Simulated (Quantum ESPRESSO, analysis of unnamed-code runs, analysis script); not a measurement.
SnO2 (P4_2/mnm):V_O, transition levels from a 48-atom cell (Quantum ESPRESSO). The cell holds 47 atoms: 16 Sn and 31 O. Its edges and angles: a = 11.508 Å, b = 11.508 Å, c = 6.749 Å, α = 54.1°, β = 54.1°, γ = 71.8°. It derives from SnO2 (space group P4_2/mnm). Nearest the centre at fractional (0.500, 0.500, 0.694): Sn2 at 2.20 Å, Sn37 at 2.21 Å, Sn39 at 2.26 Å, O45 at 2.46 Å, O8 at 2.86 Å, O43 at 2.86 Å, O29 at 2.86 Å, O30 at 2.86 Å. The cell carries charge +1. The calculation used Quantum ESPRESSO plane-wave DFT, PBEsol, GBRV 1.5 PBEsol potentials; relaxation of all atoms of a defect supercell at fixed charge in a uniform background (and 2 further levels or steps) in Quantum ESPRESSO 7.5 and analysis script, with k points one point (1/4, 1/4, 1/4), cutoff 544.228 eV, 209 bands, potential files O: o_pbesol_v1.2.uspp.F.UPF, Sn: sn_pbesol_v1.4.uspp.F.UPF, valence O: 6.0, Sn: 14.0 e, potential kinds O: us, Sn: us, pp set GBRV 1.5 PBEsol, ecut scale 0.9, cell from relaxed with Quantum ESPRESSO at this level in an earlier run in one of its runs. The gap of the host is 0.90 eV. The formation energy at charge plus 2, Fermi level at the valence top, the exchanged atoms from their elements is 1.93 eV and the formation energy at charge 0, Fermi level at the valence top, the exchanged atoms from their elements is 3.49 eV. It took 3 runs, 21 min in all on 4 MPI ranks of Arm Neoverse V1, shared host (the runs of this entry). With Quantum ESPRESSO, V_O has (+2/+1) at 0.69 and (+1/0) at 0.88 eV from the valence top, in doubt (see the remarks), in a gap of 0.90 eV (charges 0 to +2 were run). The largest correction, 0.408 eV at charge +2, is 0.760 eV from the point charge and -0.352 eV from the shift. The cell carries charge +1 in a uniform background. The program's warnings: SCF correction compared to forces is large and the system is metallic, specify occupations. Limits: one k-point off the zone centre stands for the whole zone; periodic copies of the defect are only 6.7 Å apart; the host was not tested for a distortion of lower energy; PBEsol makes the gap too small and tends to spread out bound carriers; spin–orbit coupling, which can matter with heavy atoms, is left out.

[Hosts, paths, dates, database ids (printed as entryN), source tags and the programs' standing remarks are cut or masked in the printed files.]
